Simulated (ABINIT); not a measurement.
## A GW chain in ABINIT: BN (P6_3mc)

How does a plane-wave GW calculation on BN (P6_3mc) run from the first input to the gap?

Main program and level: ABINIT 10.8.3; LDA and many-body steps on it, plane waves.

Most raw output is cut from this account.

The database entry behind the starting cell has ideal inner coordinates that were not refined, so it need not match the best structure at ambient conditions.

## Step 1: Set-up

Symmetry: P6_3mc, No. 186, hexagonal system. Conventional cell: a = 2.536 Å, b = 2.536 Å, c = 4.199 Å, α = 90.00°, β = 90.00°, γ = 120.00°. Nearest to B lie 4 N at 1.56 to 1.57 Å. N has 4 B at 1.56 to 1.57 Å nearest. Farther neighbours and most contacts between anions are not listed.

The cell and positions come from the Crystallography Open Database and are kept as given unless a step says otherwise. This is not the form that BN usually takes at ambient conditions.

## Step 2: Ground state

This step: ABINIT 10.8.3; DFT, LDA, plane waves, norm-conserving pseudopotentials.

The ground-state density comes first.

The input, run.abi:

```
acell 3*1.0 Angstrom
rprim 
  2.536000000002 -0.000000000000 0.000000000000
  -1.268000000000 2.196240423999 0.000000000000
  0.000000000000 0.000000000000 4.199000000000
ntypat 2
znucl 5 7
natom 4
typat 1 1 2 2
xred 
  0.666666666667 0.333333333333 0.000000000000
  0.333333333333 0.666666666667 0.500000000000
  0.666666666667 0.333333333333 0.375000000000
  0.333333333333 0.666666666667 0.875000000000
pp_dirpath "pseudos"
pseudos "B.upf, N.upf"
ecut 36
ngkpt 9 9 6
nshiftk 1
shiftk 0 0 0
kptopt 1
chksymbreak 0
nband 14
occopt 1
tolvrs 1e-10
nstep 60
prtwf 0
optforces 0
optstress 0
indata_prefix "in"
outdata_prefix "out"
tmpdata_prefix "tmp"
```

Started as:

```bash
$ OMP_NUM_THREADS=1 mpirun -n 8 abinit run.abi > log
```

Run time: 5.9 s. Hardware: 8 MPI ranks of Arm Neoverse V1, shared host; peak memory 0.48 GiB.

Numbers from this step:

```yaml
total_energy: -730.5844 eV
gap: 5.052 eV
k_of_the_valence_top: 0, 0, 0
k_of_the_conduction_bottom: 0.3333, 0.3333, 0
least_direct_gap: 8.286 eV
```

The gap is indirect, with the least direct gap 3.23 eV higher.

## Step 3: Bands along the symmetry lines

The cheap functional maps the bands first; the places of the edges decide which points the dearer methods must see.

The input, run.abi:

```
acell 3*1.0 Angstrom
rprim 
  2.536000000002 -0.000000000000 0.000000000000
  -1.268000000000 2.196240423999 0.000000000000
  0.000000000000 0.000000000000 4.199000000000
ntypat 2
znucl 5 7
natom 4
typat 1 1 2 2
xred 
  0.666666666667 0.333333333333 0.000000000000
  0.333333333333 0.666666666667 0.500000000000
  0.666666666667 0.333333333333 0.375000000000
  0.333333333333 0.666666666667 0.875000000000
pp_dirpath "pseudos"
pseudos "B.upf, N.upf"
ecut 36
iscf -2
irdden 1
kptopt 0
nkpt 75
kpt 
  0.00000000 0.00000000 0.00000000
  0.06250000 0.00000000 0.00000000
  0.12500000 0.00000000 0.00000000
  0.18750000 0.00000000 0.00000000
  0.25000000 0.00000000 0.00000000
  0.31250000 0.00000000 0.00000000
  0.37500000 0.00000000 0.00000000
  0.43750000 0.00000000 0.00000000
  0.50000000 0.00000000 0.00000000
  0.47916667 0.04166667 0.00000000
  0.45833333 0.08333333 0.00000000
  0.43750000 0.12500000 0.00000000
  0.41666666 0.16666666 0.00000000
  0.39583333 0.20833333 0.00000000
  0.37500000 0.25000000 0.00000000
  0.35416666 0.29166666 0.00000000
  0.33333333 0.33333333 0.00000000
  0.29166666 0.29166666 0.00000000
  0.25000000 0.25000000 0.00000000
  0.20833333 0.20833333 0.00000000
  0.16666666 0.16666666 0.00000000
  0.12500000 0.12500000 0.00000000
  0.08333333 0.08333333 0.00000000
  0.04166667 0.04166667 0.00000000
  0.00000000 0.00000000 0.00000000
  0.00000000 0.00000000 0.06250000
  0.00000000 0.00000000 0.12500000
  0.00000000 0.00000000 0.18750000
  0.00000000 0.00000000 0.25000000
  0.00000000 0.00000000 0.31250000
  0.00000000 0.00000000 0.37500000
  0.00000000 0.00000000 0.43750000
  0.00000000 0.00000000 0.50000000
  0.06250000 0.00000000 0.50000000
  0.12500000 0.00000000 0.50000000
  0.18750000 0.00000000 0.50000000
  0.25000000 0.00000000 0.50000000
  0.31250000 0.00000000 0.50000000
  0.37500000 0.00000000 0.50000000
  0.43750000 0.00000000 0.50000000
  0.50000000 0.00000000 0.50000000
  0.47916667 0.04166667 0.50000000
  0.45833333 0.08333333 0.50000000
  0.43750000 0.12500000 0.50000000
  0.41666666 0.16666666 0.50000000
  0.39583333 0.20833333 0.50000000
  0.37500000 0.25000000 0.50000000
  0.35416666 0.29166666 0.50000000
  0.33333333 0.33333333 0.50000000
  0.29166666 0.29166666 0.50000000
  0.25000000 0.25000000 0.50000000
  0.20833333 0.20833333 0.50000000
  0.16666666 0.16666666 0.50000000
  0.12500000 0.12500000 0.50000000
  0.08333333 0.08333333 0.50000000
  0.04166667 0.04166667 0.50000000
  0.00000000 0.00000000 0.50000000
  0.50000000 0.00000000 0.50000000
  0.50000000 0.00000000 0.43750000
  0.50000000 0.00000000 0.37500000
  0.50000000 0.00000000 0.31250000
  0.50000000 0.00000000 0.25000000
  0.50000000 0.00000000 0.18750000
  0.50000000 0.00000000 0.12500000
  0.50000000 0.00000000 0.06250000
  0.50000000 0.00000000 0.00000000
  0.33333333 0.33333333 0.50000000
  0.33333333 0.33333333 0.43750000
  0.33333333 0.33333333 0.37500000
  0.33333333 0.33333333 0.31250000
  0.33333333 0.33333333 0.25000000
  0.33333333 0.33333333 0.18750000
  0.33333333 0.33333333 0.12500000
  0.33333333 0.33333333 0.06250000
  0.33333333 0.33333333 0.00000000
istwfk *1
nband 19
nbdbuf 6
tolwfr 1e-07
nstep 50
prtwf 0
prtvol 0
indata_prefix "in"
outdata_prefix "out"
tmpdata_prefix "tmp"
```

Wall time 5.9 s (8 MPI ranks); peak memory 0.46 GiB; 46 s of CPU time.

This step gave:

* gap: 5.052 eV
* k of the valence top: 0, 0, 0
* k of the conduction bottom: 0.3333, 0.3333, 0
* least direct gap: 8.292 eV

The gap is 5.052 eV, as in the run before at this level.

The electronic bands at the labelled points (eV, zero at the top of the highest filled band; v1 is the highest filled band, c1 the lowest empty one):

| point | v4 | v3 | v2 | v1 | c1 | c2 | c3 | c4 |
| --- | --- | --- | --- | --- | --- | --- | --- | --- |
| Γ | -2.14 | -0.25 | 0.00 | 0.00 | 8.37 | 8.37 | 8.56 | 9.82 |
| halfway | -3.86 | -3.73 | -1.62 | -1.17 | 7.33 | 9.34 | 10.12 | 11.14 |
| M | -6.94 | -5.05 | -4.48 | -2.15 | 6.76 | 7.92 | 10.65 | 11.61 |
| halfway | -6.62 | -6.49 | -4.65 | -3.64 | 6.28 | 9.40 | 11.74 | 13.28 |
| K | -7.18 | -5.55 | -5.45 | -5.45 | 5.05 | 13.49 | 13.49 | 13.78 |
| halfway | -5.73 | -3.62 | -2.22 | -1.97 | 8.35 | 8.94 | 10.30 | 11.68 |
| Γ | -2.14 | -0.25 | 0.00 | 0.00 | 8.37 | 8.37 | 8.56 | 9.82 |
| halfway | -1.88 | -1.88 | -0.38 | -0.38 | 8.81 | 8.81 | 9.20 | 9.77 |
| A | -1.19 | -1.19 | -1.19 | -1.19 | 9.63 | 9.63 | 9.94 | 9.94 |
| halfway | -4.13 | -4.13 | -2.71 | -2.71 | 7.94 | 7.94 | 11.33 | 11.33 |
| L | -3.82 | -3.82 | -3.60 | -3.60 | 6.61 | 6.61 | 10.12 | 10.12 |
| halfway | -5.81 | -5.81 | -3.22 | -3.22 | 8.01 | 8.01 | 11.00 | 11.00 |
| H | -7.88 | -7.88 | -3.07 | -3.07 | 9.42 | 9.42 | 10.09 | 10.09 |
| halfway | -4.38 | -4.38 | -3.51 | -3.51 | 8.86 | 8.86 | 10.78 | 10.78 |
| A | -1.19 | -1.19 | -1.19 | -1.19 | 9.63 | 9.63 | 9.94 | 9.94 |
| jump to L | -3.82 | -3.82 | -3.60 | -3.60 | 6.61 | 6.61 | 10.12 | 10.12 |
| halfway | -5.50 | -4.72 | -3.55 | -2.71 | 6.85 | 6.88 | 11.07 | 11.77 |
| M | -6.94 | -5.05 | -4.48 | -2.15 | 6.76 | 7.92 | 10.65 | 11.61 |
| jump to H | -7.88 | -7.88 | -3.07 | -3.07 | 9.42 | 9.42 | 10.09 | 10.09 |
| halfway | -8.22 | -6.39 | -4.08 | -4.08 | 6.64 | 10.99 | 10.99 | 13.01 |
| K | -7.18 | -5.55 | -5.45 | -5.45 | 5.05 | 13.49 | 13.49 | 13.78 |

## Step 4: Empty states on the mesh, 6×6×4 mesh, 609 bands

The sums over transitions need many empty states on a uniform mesh; this step solves for them.

The input, run.abi:

```
acell 3*1.0 Angstrom
rprim 
  2.536000000002 -0.000000000000 0.000000000000
  -1.268000000000 2.196240423999 0.000000000000
  0.000000000000 0.000000000000 4.199000000000
ntypat 2
znucl 5 7
natom 4
typat 1 1 2 2
xred 
  0.666666666667 0.333333333333 0.000000000000
  0.333333333333 0.666666666667 0.500000000000
  0.666666666667 0.333333333333 0.375000000000
  0.333333333333 0.666666666667 0.875000000000
pp_dirpath "pseudos"
pseudos "B.upf, N.upf"
ecut 36
ngkpt 6 6 4
nshiftk 1
shiftk 0 0 0
kptopt 1
chksymbreak 0
irdden 1
istwfk *1
nband 609
prtvol 0
optdriver 6
gwr_task "HDIAGO"
paral_kgb 0
occopt 1
indata_prefix "in"
outdata_prefix "out"
tmpdata_prefix "tmp"
```

The job ended after 19 s (8 MPI ranks; peak memory 1.7 GiB; 2.6 min of CPU time).

This step gave:

| Item | Value |
| --- | --- |
| gap | 5.052 eV |
| k of the valence top | 0, 0, 0 |
| k of the conduction bottom | 0.3333, 0.3333, 0 |
| least direct gap | 8.334 eV |
| k points computed | 21 |
| lowest point of the top converged band, above the valence top | 474.8530 eV |

On this mesh the gap is 5.052 eV.

## Step 5: Screening, 6×6×4 mesh, 601 bands, screening to 598.7 eV

The RPA dielectric matrix is built and inverted for each q.

This step: RPA screening on LDA, plane waves, norm-conserving pseudopotentials.

Changes to run.abi since step 4:

```diff
@@ -22,10 +22,11 @@
 chksymbreak 0
-irdden 1
 istwfk *1
-nband 609
-prtvol 0
-optdriver 6
-gwr_task "HDIAGO"
-paral_kgb 0
 occopt 1
+irdwfk 1
+optdriver 3
+nband 601
+ecuteps 22
+inclvkb 2
+awtr 1
+symchi 1
 indata_prefix "in"
```

Elapsed: 34 min, on 8 MPI ranks; peak memory 5.9 GiB; 4.5 h of CPU time.

This step gave:

```
ε∞ with local fields, on this mesh, along the program's q direction : 4.385
the same without local fields                                       : 4.739
plasma frequency                                                    : 30.71 eV
plane waves in the screening matrix                                 : 761
```

Local fields lower ε∞ by 7 %. On a Γ-centred mesh this coarse the value itself is usually too large, while a short band sum pulls it down.

## Step 6: Self-energy, 6×6×4 mesh, 601 bands, screening to 598.7 eV

The self-energy is evaluated for the states that the input lists, and the levels follow from it, in one-shot runs by the linearised quasiparticle equation.

This step: G0W0 on LDA, plane waves, norm-conserving pseudopotentials.

Changes to run.abi since step 5:

```diff
@@ -25,8 +25,25 @@
 irdwfk 1
-optdriver 3
+optdriver 4
 nband 601
+gwcalctyp 0
+ecutsigx 36
+symsigma 1
+nkptgw 6
+kptgw 
+  0.0000000000 0.0000000000 0.0000000000
+  0.3333333333 0.3333333333 0.0000000000
+  0.1666666667 0.0000000000 0.0000000000
+  0.5000000000 0.0000000000 0.0000000000
+  0.0000000000 0.0000000000 0.5000000000
+  0.5000000000 0.0000000000 0.5000000000
+bdgw 
+  7 10
+  7 11
+  7 10
+  7 10
+  5 10
+  7 10
 ecuteps 22
-inclvkb 2
-awtr 1
-symchi 1
+irdscr 1
+ppmodel 1
 indata_prefix "in"
```

Elapsed: 31 min, on 8 MPI ranks; peak memory 9.9 GiB.

Numbers from this step:

- G0W0 gap on the mesh: 7.13 eV
- starting gap on the mesh: 5.052 eV
- k of the valence top: 0, 0, 0
- k of the conduction bottom: 0.3333, 0.3333, 0
- Z at the valence top: 0.824
- Z at the conduction bottom: 0.858
- least direct G0W0 gap on the computed points: 10.49 eV

The gap on the mesh goes from 5.05 eV to 7.13 eV, a correction of +2.08 eV.

Limits: finite bands, cutoff and mesh; coarse k mesh. v1 is the top filled band, c1 the lowest empty one. Levels before and after the correction, in eV, zero at the valence-band top of each column:

|  | conduction bottom | valence top |
| --- | --- | --- |
| Kohn-Sham | 5.05 | 0.00 |
| G0W0 | 7.13 | 0.00 |

|  | level | energy (eV) |
| --- | --- | --- |
| Kohn-Sham | Γ v2-v1 | 0.000 |
| Kohn-Sham | Γ c1-c2 | 8.372 |
| Kohn-Sham | (0.333 0.333 0) v2-v1 | -5.453 |
| Kohn-Sham | (0.333 0.333 0) c1 | 5.052 |
| Kohn-Sham | (0.333 0.333 0) c2-c3 | 13.487 |
| G0W0 | Γ v2-v1 | 0.000 |
| G0W0 | Γ c1-c2 | 10.652 |
| G0W0 | (0.333 0.333 0) v2-v1 | -5.840 |
| G0W0 | (0.333 0.333 0) c1 | 7.130 |
| G0W0 | (0.333 0.333 0) c2-c3 | 15.944 |

## Step 7: Where the time went

Times are wall times on 8 MPI ranks of Arm Neoverse V1, shared host, good to a factor of about two.

| step | time | share | memory (GiB) |
| --- | --- | --- | --- |
| ground state | 5.9 s | 0 % | 0.48 |
| bands along the symmetry lines | 5.9 s | 0 % | 0.46 |
| empty states on the mesh | 19 s | 0 % | 1.7 |
| screening | 34 min | 52 % | 5.9 |
| self-energy | 31 min | 47 % | 9.9 |

## Step 8: What came out

```yaml
lda_gap: 5.05 eV, indirect
g0w0_gap_on_the_mesh: 7.13 eV
gw_settings: 6×6×4 mesh, 601 bands, screening to 598.7 eV, Godby-Needs plasmon pole
known_limits: not at the basis limit; coarse k mesh
```

**Reading.** G0W0 moves the gap on the mesh from 5.05 eV to 7.13 eV (+2.08 eV), with Z of 0.82 and 0.86 at the edges. Local fields lower the RPA ε∞ on this mesh from 4.74 to 4.38; a Γ-centred mesh this coarse tends to raise both, most where the direct gap is narrow, while a short band sum lowers them. Bands and cutoff are finite, so the gap is not at the basis limit. The miss can reach some tenths of an eV and take either sign; the mesh is an error of its own. The 6×6×4 mesh is coarse for this cell, which bears on the long-range parts of exchange and screening.

[Paths, hosts, dates, memory and timing lines, banners, echoed tables and standing remarks are left out of the program output.]

[Logs are printed without paths, hosts, clocks, repeated set-up lines and the standing remarks that a program may print on its own settings, such as how far it seeks lower states.]

[Runs of the session that timed out or met a known fault of the program may be left out.]

[Hosts, paths, dates, database ids (printed as entryN), source tags and the programs' standing remarks are cut or masked in the printed files.]

[G0W0 gaps are taken among the corrected bands and points alone; a level outside them can change the order at an edge.]

[Where the unnamed code stands beside ABINIT at settings called matched, ABINIT's density can come from a denser mesh and the files from another edition; pairs whose starting gaps differed by over 0.03 eV were left out, so agreement reads better than it is.]
